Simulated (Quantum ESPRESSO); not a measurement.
# SmIn3: which magnetic order is lowest, part 2 of 2

Aim: find out which collinear order of SmIn3 costs least.

Quantum ESPRESSO 7.5; PBE with U = 3.6 eV on Sm f (atomic projectors); plane waves with SSSP 1.3 efficiency PBE potentials, no spin-orbit coupling.

So far, absolute magnetization (μB): step 2 (start 1: ferro +) 6.18.

### 5. Start 4: antiferro q=(1/2,1/2,1/2) +−

This order needs a doubled cell of 8 atoms.

The input, pw.in:

```
&CONTROL
  calculation = 'scf'
  prefix = 'pwscf'
  outdir = './tmp'
  pseudo_dir = './pseudo'
  disk_io = 'nowf'
  tprnfor = .true.
  tstress = .true.
/
&SYSTEM
  ibrav = 0
  nat = 8
  ntyp = 3
  ecutwfc = 50
  ecutrho = 400
  nbnd = 69
  occupations = 'smearing'
  smearing = 'fd'
  degauss = 0.00367493
  nspin = 2
  starting_magnetization(1) = 0.3125
  starting_magnetization(2) = -0.3125
  starting_magnetization(3) = 0
/
&ELECTRONS
  conv_thr = 1.6d-08
  electron_maxstep = 150
  mixing_beta = 0.3
/
ATOMIC_SPECIES
Sm1   150.3600 Sm.paw.z_16.atompaw.wentzcovitch.v1.2.upf
Sm2   150.3600 Sm.paw.z_16.atompaw.wentzcovitch.v1.2.upf
In    114.8180 In.pbe-dn-rrkjus_psl.0.2.2.UPF
CELL_PARAMETERS bohr
  17.4610693915    0.0000000000    0.0000000000
   8.7305346958    8.7305346958    0.0000000000
   8.7305346958    0.0000000000    8.7305346958
ATOMIC_POSITIONS crystal
Sm1     0.0000000000    0.0000000000    0.0000000000
Sm2     0.5000000000    0.0000000000    0.0000000000
In      0.5000000000    0.5000000000    0.5000000000
In      0.0000000000    0.5000000000    0.5000000000
In      0.0000000000    0.0000000000    0.5000000000
In      0.5000000000    0.0000000000    0.5000000000
In      0.0000000000    0.5000000000    0.0000000000
In      0.5000000000    0.5000000000    0.0000000000
K_POINTS automatic
3 6 6 0 0 0
HUBBARD {atomic}
U Sm1-4f 3.6000
U Sm2-4f 3.6000
```

Command:

```console
$ OMP_NUM_THREADS=1 mpirun -n 4 pw.x -nk 4 -in pw.in > pw.out
```

What it wrote:

```text
     [... lines left out ...]
Program PWSCF v.7.5 starts
     [... lines left out ...]
     number of atoms/cell      =            8
     [... lines left out ...]
     number of electrons       =       110.00
     number of Kohn-Sham states=           69
     kinetic-energy cutoff     =      50.0000  Ry
     charge density cutoff     =     400.0000  Ry
     scf convergence threshold =      1.6E-08
     [... lines left out ...]
     48 Sym. Ops., with inversion, found
     [... lines left out ...]
     number of k points=    10  Fermi-Dirac smearing, width (Ry)=  0.0037
     [... lines left out ...]
     iteration # 39     ecut=    50.00 Ry     beta= 0.30
     [... lines left out ...]
     Magnetic moment per site  (integrated on atomic sphere of radius R)
     atom   1 (R=0.146)  charge= 14.2113  magn=  5.8389
     atom   2 (R=0.146)  charge= 14.2112  magn= -5.8387
     atom   3 (R=0.146)  charge= 11.8418  magn= -0.0000
     atom   4 (R=0.146)  charge= 11.8418  magn= -0.0000
     atom   5 (R=0.146)  charge= 11.8418  magn= -0.0000
     atom   6 (R=0.146)  charge= 11.8418  magn= -0.0000
     atom   7 (R=0.146)  charge= 11.8418  magn= -0.0000
     atom   8 (R=0.146)  charge= 11.8418  magn= -0.0000
     [... lines left out ...]
     Tr[ns(  1)] (up, down, total) =   5.82138  0.01498  5.83635
     [... lines left out ...]
     Tr[ns(  2)] (up, down, total) =   0.01498  5.82124  5.83622
     [... lines left out ...]
     the Fermi energy is    12.0080 ev
!    total energy              =   -2077.64092926 Ry
     estimated scf accuracy    <       0.00000001 Ry
     smearing contrib. (-TS)   =      -0.01050111 Ry
     [... lines left out ...]
     total magnetization       =     0.00 Bohr mag/cell
     absolute magnetization    =    12.85 Bohr mag/cell
     convergence has been achieved in  39 iterations
     [... lines left out ...]
     Total force =     0.000000     Total SCF correction =     0.000000
     [... lines left out ...]
          total   stress  (Ry/bohr**3)                   (kbar)     P=       42.97
     [... lines left out ...]
```

It took 7.6 min on 4 MPI ranks of Arm Neoverse V2, shared host; peak memory 2.6 GiB.

Numbers from this step:

```yaml
smearing_term_ts: 0.1429 eV
pressure: 4.297 GPa
magnetization: 0 μB
absolute_magnetization: 12.85 μB
final_state: antiferromagnetic
largest_moment: 5.839 μB
```

### 6. Run 5 (no spin polarisation)

The input, pw.in:

```
&CONTROL
  calculation = 'scf'
  prefix = 'pwscf'
  outdir = './tmp'
  pseudo_dir = './pseudo'
  disk_io = 'nowf'
  tprnfor = .true.
  tstress = .true.
/
&SYSTEM
  ibrav = 0
  nat = 4
  ntyp = 2
  ecutwfc = 50
  ecutrho = 400
  nbnd = 37
  occupations = 'smearing'
  smearing = 'fd'
  degauss = 0.00367493
/
&ELECTRONS
  conv_thr = 8d-09
  electron_maxstep = 150
  mixing_beta = 0.3
/
ATOMIC_SPECIES
Sm    150.3600 Sm.paw.z_16.atompaw.wentzcovitch.v1.2.upf
In    114.8180 In.pbe-dn-rrkjus_psl.0.2.2.UPF
CELL_PARAMETERS bohr
   8.7305346958    0.0000000000    0.0000000000
   0.0000000000    8.7305346958    0.0000000000
   0.0000000000    0.0000000000    8.7305346958
ATOMIC_POSITIONS crystal
Sm      0.0000000000    0.0000000000    0.0000000000
In      0.0000000000    0.5000000000    0.5000000000
In      0.5000000000    0.0000000000    0.5000000000
In      0.5000000000    0.5000000000    0.0000000000
K_POINTS automatic
6 6 6 0 0 0
HUBBARD {atomic}
U Sm-4f 3.6000
```

What it wrote:

```text
     [... lines left out ...]
Program PWSCF v.7.5 starts
     [... lines left out ...]
     number of atoms/cell      =            4
     [... lines left out ...]
     number of electrons       =        55.00
     number of Kohn-Sham states=           37
     kinetic-energy cutoff     =      50.0000  Ry
     charge density cutoff     =     400.0000  Ry
     scf convergence threshold =      8.0E-09
     [... lines left out ...]
     48 Sym. Ops., with inversion, found
     [... lines left out ...]
     number of k points=    20  Fermi-Dirac smearing, width (Ry)=  0.0037
     [... lines left out ...]
     iteration # 44     ecut=    50.00 Ry     beta= 0.30
     [... lines left out ...]
     Tr[ns(  1)] =   5.49736
     [... lines left out ...]
     the Fermi energy is    12.1213 ev
!    total energy              =   -1038.17627777 Ry
     estimated scf accuracy    <          2.4E-10 Ry
     smearing contrib. (-TS)   =      -0.02534008 Ry
     [... lines left out ...]
     convergence has been achieved in  44 iterations
     [... lines left out ...]
     Total force =     0.000000     Total SCF correction =     0.000000
     [... lines left out ...]
          total   stress  (Ry/bohr**3)                   (kbar)     P=       17.04
     [... lines left out ...]
```

Elapsed: 88 s, on 4 MPI ranks; peak memory 1.2 GiB.

This step gave:

| Item | Value |
| --- | --- |
| smearing term TS | 0.3448 eV |
| pressure | 1.704 GPa |
| final state | non-magnetic (no spin polarisation) |

### 7. The states side by side

An order is kept where moments of 0.15 μB or more survive with the typed signs; meshes match where a doubled cell samples the same k points as the first cell.

Orders:

| start | final state | typed order kept | energy over the lowest (meV a seeded atom) | largest site moment (μB) | net moment (μB a cell of the first run) | mesh matched | CPU time (s) |
| --- | --- | --- | --- | --- | --- | --- | --- |
| ferro + | ferromagnetic | yes | 69.15 | 5.77 | 6.088 | yes | 366.4 |
| antiferro q=(1/2,1/2,1/2) +- | antiferromagnetic | yes | 0 | 5.839 | 0 | yes | 1824 |
| no spin polarisation | non-magnetic | - | 8765 | 0 | 0 | yes | 349.9 |

### 8. Occupations of the corrected shells in the lowest state

Occupations of the Hubbard shells:

| block | type | shell | spin | electrons | occupation numbers |
| --- | --- | --- | --- | --- | --- |
| 1 | Sm1 | 4f | up | 5.821 | 0.822 0.822 0.822 0.833 0.841 0.841 0.841 |
| 1 | Sm1 | 4f | down | 0.015 | 0.002 0.002 0.002 0.002 0.003 0.003 0.003 |
| 2 | Sm2 | 4f | up | 0.015 | 0.002 0.002 0.002 0.002 0.003 0.003 0.003 |
| 2 | Sm2 | 4f | down | 5.821 | 0.822 0.822 0.822 0.833 0.841 0.841 0.841 |

### 9. Outcome

```json
{
 "lowest state found": "antiferromagnetic (from antiferro q=(1/2,1/2,1/2) +-)",
 "largest site moment": "5.84 μB",
 "next state with moments": "ferromagnetic, 69.2 meV a seeded atom higher",
 "state without moments (under the same U)": "8765 meV a seeded atom higher"
}
```

Under a U the spinless run pays the Hubbard penalty of a partly filled shell, so its energy overstates what forming the moments gains. The smearing terms TS of the orders run from 71 to 89 meV a seeded atom, so the differences would change at a smaller width: an order with a larger TS is lowered more by the smearing. This is the lowest of 3 collinear or spinless starts, no proof of the ground state. 2 further starts did not converge. Open 4f shells have many stationary orbital fillings, so the state need not be the lowest, and spin-only moments miss the orbital part. Degenerate orbitals of a corrected shell are partly filled. Whether a state of lower symmetry lies under this one was not tested; under a U it often does.

[Logs and program files are shortened in this print: banners, set-up blocks, solver, clock and traceback lines can be left out without a mark of their own.]

[Logs are printed without paths, hosts, clocks, repeated set-up lines and the standing remarks that a program may print on its own settings, such as how far it seeks lower states.]

[Hosts, paths, dates, database ids (printed as entryN), source tags and the programs' standing remarks are cut or masked in the printed files.]

[Where a cell is said to come from a database of computed structures, the database is the Materials Project.]
